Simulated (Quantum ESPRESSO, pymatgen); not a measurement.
# Which functional reproduces the cell of SiO2 (Stishovite)?, part 2 of 2

A determination of SiO2 (Stishovite) (doi:10.1007/BF00308155, 1986; from the Crystallography Open Database) has the symmetry P4_2/mnm by its coordinates and, in the standard setting, a = 4.1811 Å, c = 2.6665 Å, at 300.15 K. Of 5 other database entries left by a screen for date, conditions and known doubts (one for each paper, copies merged, outliers from papers on other subjects dropped), 5 agree within 0.3 % on the edges; their volumes differ by -0.2 to 0.0 %. The database also has entries of this formula in P3_221, C2/c and P4_12_12, which weren't examined. The calculations give a static lattice, without the thermal and zero-point expansion that the measured cell holds, so a cell somewhat smaller than measured can be the better one. How near does each level of theory come, and at what cost?

Plane-wave DFT relaxations.

So far, conv a (Å): step 2 (PBE, the base run (Quantum ESPRESSO, GBRV 1.5 ultrasoft)) 4.24; step 3 (PBEsol) 4.20; step 4 (LDA) 4.16; step 5 (vdW-DF-cx) 4.20.

## Step 6: rVV10

Level of this step: DFT, rVV10, plane waves, GBRV 1.5 ultrasoft potentials, scalar-relativistic, no spin, cell and ions relaxed at zero pressure, no thermal or zero-point expansion (Quantum ESPRESSO).

rVV10 joins a stiff exchange to a nonlocal correlation term; it runs on the PBE potentials.

pw.in reads:

```
&control
  calculation = 'vc-relax'
  pseudo_dir = './'
  outdir = './tmp'
  disk_io = 'none'
  tstress = .true.
  tprnfor = .true.
  forc_conv_thr = 3.89e-04
  etot_conv_thr = 1.0e-4
  nstep = 60
/
&system
  ibrav = 0
  nat = 6
  ntyp = 2
  ecutwfc = 40
  ecutrho = 240
  occupations = 'smearing'
  smearing = 'fd'
  degauss = 0.00367
  input_dft = 'rvv10'
/
&electrons
  conv_thr = 3.0e-08
  mixing_beta = 0.4
  electron_maxstep = 120
/
&ions
/
&cell
  press_conv_thr = 0.15
/
ATOMIC_SPECIES
  Si 28.085 si_pbe_v1.uspp.F.UPF
  O 15.999 o_pbe_v1.2.uspp.F.UPF
CELL_PARAMETERS angstrom
  4.18110000 0.00000000 0.00000000
  0.00000000 4.18110000 0.00000000
  0.00000000 0.00000000 2.66650000
ATOMIC_POSITIONS crystal
  Si 0.00000000 0.00000000 0.00000000
  Si 0.50000000 0.50000000 0.50000000
  O 0.30580000 0.30580000 0.00000000
  O 0.19420000 0.80580000 0.50000000
  O 0.69420000 0.69420000 0.00000000
  O 0.80580000 0.19420000 0.50000000
K_POINTS automatic
  7 7 10 0 0 0
```

Started as:

```console
$ OMP_NUM_THREADS=1 mpirun -n 4 pw.x -nk 4 -in pw.in > pw.x.log
```

The log of the run:

```text
[banner, memory and clock lines left out]
Program PWSCF v.7.5 starts

          URL

     IMPORTANT: XC functional enforced from input :
     Exchange-correlation= RVV10
                           (   1   4  13   4  26   0   0)
     Any further DFT definition will be discarded
     Please, verify this is what you really want

     Message from routine setup:
     using ibrav=0 with symmetry is DISCOURAGED, use correct ibrav instead

     G-vector sticks info
[...]
Total force =     0.000045     Total SCF correction =     0.000002

     Computing stress (Cartesian axis) and pressure

          total   stress  (Ry/bohr**3)                   (kbar)     P=        1.35
[...]
0.00000000   0.00000929   0.00000000            0.00        1.37        0.00
   0.00000000   0.00000000   0.00000894            0.00        0.00        1.32

     Message from routine punch:
     Nothing written, as per user request (disk_io='none')

     [... timings left out ...]
[key lines of the parts left out:]
!    total energy              =    -149.28047840 Ry
the Fermi energy is    13.7530 ev
convergence has been achieved in  10 iterations
```

Wall time 58 s (4 MPI ranks of Arm Neoverse V1, shared host); peak memory 0.4 GiB; 3.9 min of CPU time.

Conventional cell: a = 4.2477 Å (+1.59 %), c = 2.7112 Å (+1.68 %); volume 8.153 Å³ an atom.

rVV10: volume error +4.9 %, against +3.6 % for PBE; the edges move by 0.76 % at most.

## Step 7: PBE (QE, PseudoDojo)

Quantum ESPRESSO runs PBE again with another set of potentials, PseudoDojo 0.4.1 norm-conserving, and a cutoff of 1143 eV that wasn't tested.

pw.in: that of step 6 with these lines changed.

```diff
@@ -15,4 +15,4 @@
   ntyp = 2
-  ecutwfc = 40
-  ecutrho = 240
+  ecutwfc = 84
+  ecutrho = 336
   occupations = 'smearing'
@@ -20,3 +20,2 @@
   degauss = 0.00367
-  input_dft = 'rvv10'
 /
@@ -33,4 +32,4 @@
 ATOMIC_SPECIES
-  Si 28.085 si_pbe_v1.uspp.F.UPF
-  O 15.999 o_pbe_v1.2.uspp.F.UPF
+  Si 28.085 Si.upf
+  O 15.999 O.upf
 CELL_PARAMETERS angstrom
```

The log of the run:

```text
[banner, memory and clock lines left out]
Program PWSCF v.7.5 starts

          URL

     Message from routine setup:
     using ibrav=0 with symmetry is DISCOURAGED, use correct ibrav instead

     G-vector sticks info

     bravais-lattice index     =            0
     lattice parameter (alat)  =       7.9011  a.u.
     unit-cell volume          =     314.5714 (a.u.)^3
     number of atoms/cell      =            6
[...]
SCF correction compared to forces is large: reduce conv_thr to get better values

     Computing stress (Cartesian axis) and pressure

          total   stress  (Ry/bohr**3)                   (kbar)     P=        0.57
[...]
0.00000000   0.00000411   0.00000000            0.00        0.60        0.00
   0.00000000   0.00000000   0.00000350            0.00        0.00        0.51

     Message from routine punch:
     Nothing written, as per user request (disk_io='none')

     [... timings left out ...]
[key lines of the parts left out:]
!    total energy              =    -149.73659614 Ry
the Fermi energy is    14.0589 ev
convergence has been achieved in  11 iterations
```

The job ended after 1.8 min (4 MPI ranks; peak memory 0.36 GiB).

Conventional cell: a = 4.2282 Å (+1.13 %), c = 2.6891 Å (+0.85 %); volume 8.012 Å³ an atom.

PBE (QE, PseudoDojo): volume error +3.1 %, against +3.6 % for PBE; the edges move by 0.22 % at most; the session doesn't test why.

## Step 8: PBE-D3(BJ)

A dispersion term is added to PBE, to see how much it pulls the cell in.

pw.in: that of step 7 with these lines changed.

```diff
@@ -15,4 +15,4 @@
   ntyp = 2
-  ecutwfc = 84
-  ecutrho = 336
+  ecutwfc = 40
+  ecutrho = 240
   occupations = 'smearing'
@@ -20,2 +20,5 @@
   degauss = 0.00367
+  vdw_corr = 'dft-d3'
+  dftd3_version = 4
+  dftd3_threebody = .false.
 /
@@ -32,4 +35,4 @@
 ATOMIC_SPECIES
-  Si 28.085 Si.upf
-  O 15.999 O.upf
+  Si 28.085 si_pbe_v1.uspp.F.UPF
+  O 15.999 o_pbe_v1.2.uspp.F.UPF
 CELL_PARAMETERS angstrom
```

The log of the run:

```text
[banner, memory and clock lines left out]
Program PWSCF v.7.5 starts

          URL

     Message from routine setup:
     using ibrav=0 with symmetry is DISCOURAGED, use correct ibrav instead

     G-vector sticks info

     bravais-lattice index     =            0
     lattice parameter (alat)  =       7.9011  a.u.
     unit-cell volume          =     314.5714 (a.u.)^3
     number of atoms/cell      =            6
[...]
SCF correction compared to forces is large: reduce conv_thr to get better values

     Computing stress (Cartesian axis) and pressure

          total   stress  (Ry/bohr**3)                   (kbar)     P=        0.43
[...]
0.00000000   0.00000295   0.00000000            0.00        0.43        0.00
   0.00000000   0.00000000   0.00000284            0.00        0.00        0.42

     Message from routine punch:
     Nothing written, as per user request (disk_io='none')

     [... timings left out ...]
[key lines of the parts left out:]
!    total energy              =    -149.05779731 Ry
the Fermi energy is    14.2981 ev
convergence has been achieved in  10 iterations
```

Wall time 42 s (4 MPI ranks); peak memory 0.34 GiB.

Conventional cell: a = 4.2062 Å (+0.60 %), c = 2.6827 Å (+0.61 %); volume 7.910 Å³ an atom.

PBE-D3(BJ): volume error +1.8 %, against +3.6 % for PBE; the edges move by 0.74 % at most.

## Step 9: All runs together

| run | Δa (%) | Δc (%) | c/a | ΔV (%) | largest atom shift from the start (Å) | wall time |
| --- | --- | --- | --- | --- | --- | --- |
| PBE | +1.35 | +0.91 | 0.6350 | +3.6 | 0.007 | 46 s |
| PBEsol | +0.36 | +0.48 | 0.6385 | +1.2 | 0.001 | 36 s |
| LDA | -0.54 | -0.13 | 0.6404 | -1.2 | 0.001 | 36 s |
| vdW-DF-cx | +0.50 | +0.84 | 0.6399 | +1.9 | 0.000 | 61 s |
| rVV10 | +1.59 | +1.68 | 0.6383 | +4.9 | 0.006 | 58 s |
| PBE (QE, PseudoDojo) | +1.13 | +0.85 | 0.6360 | +3.1 | 0.006 | 1.8 min |
| PBE-D3(BJ) | +0.60 | +0.61 | 0.6378 | +1.8 | 0.002 | 42 s |

The measured c/a is 0.6378. Shifts are changes of fractional coordinates times the final cell. Quantum ESPRESSO times are on 4 MPI ranks of Arm Neoverse V1, shared host.

## Step 10: Outcome

| Quantity | Value |
| --- | --- |
| measured volume | 7.769 Å³ an atom |
| range over the levels shown, base settings | -1.2 to +4.9 % |
| a, LDA | 4.1585 Å (measured 4.1811 Å) |
| c, LDA | 2.6631 Å (measured 2.6665 Å) |

In words: Among the levels shown here at base settings, second runs of a level in another program or with other potentials apart, nearest the measured volume is LDA (-1.2 %) and furthest rVV10 (+4.9 %). Thermal and zero-point motion add to the measured volume, from a few tenths of a percent in stiff or open networks to a few percent in soft salts, soft metals and crystals of the lightest elements, and a static lattice lacks it, so the fair target lies somewhat below the measured value, by an amount that wasn't calculated. The other entries differ from the reference by up to 0.2 % in volume. The order among levels that lie close together is therefore not settled, and convergence was looked at for the base level at most. LDA and PBE bracket the measured volume, as they mostly do. Dispersion changes the volume by -1.8 points in PBE-D3(BJ). PBE (QE, PseudoDojo) lands -0.5 points from the PBE run with GBRV potentials; its own cutoff and mesh weren't tested. Among the Quantum ESPRESSO levels shown, wall times run from 36 s (LDA) to 61 s (vdW-DF-cx); they depend on the number of relaxation steps and on a shared host as well as on the functional. The series held 9 more runs that this account leaves out, of which 2 used unsound settings on purpose. A further level at base settings is among them, so «nearest», «furthest» and the ranges hold for the levels shown alone.

[Logs are printed without paths, hosts, clocks, repeated set-up lines and the standing remarks that a program may print on its own settings, such as how far it seeks lower states.]

[Hosts, paths, dates, database ids (printed as entryN), source tags and the programs' standing remarks are cut or masked in the printed files.]

[Quantum ESPRESSO's closing line is left out.]
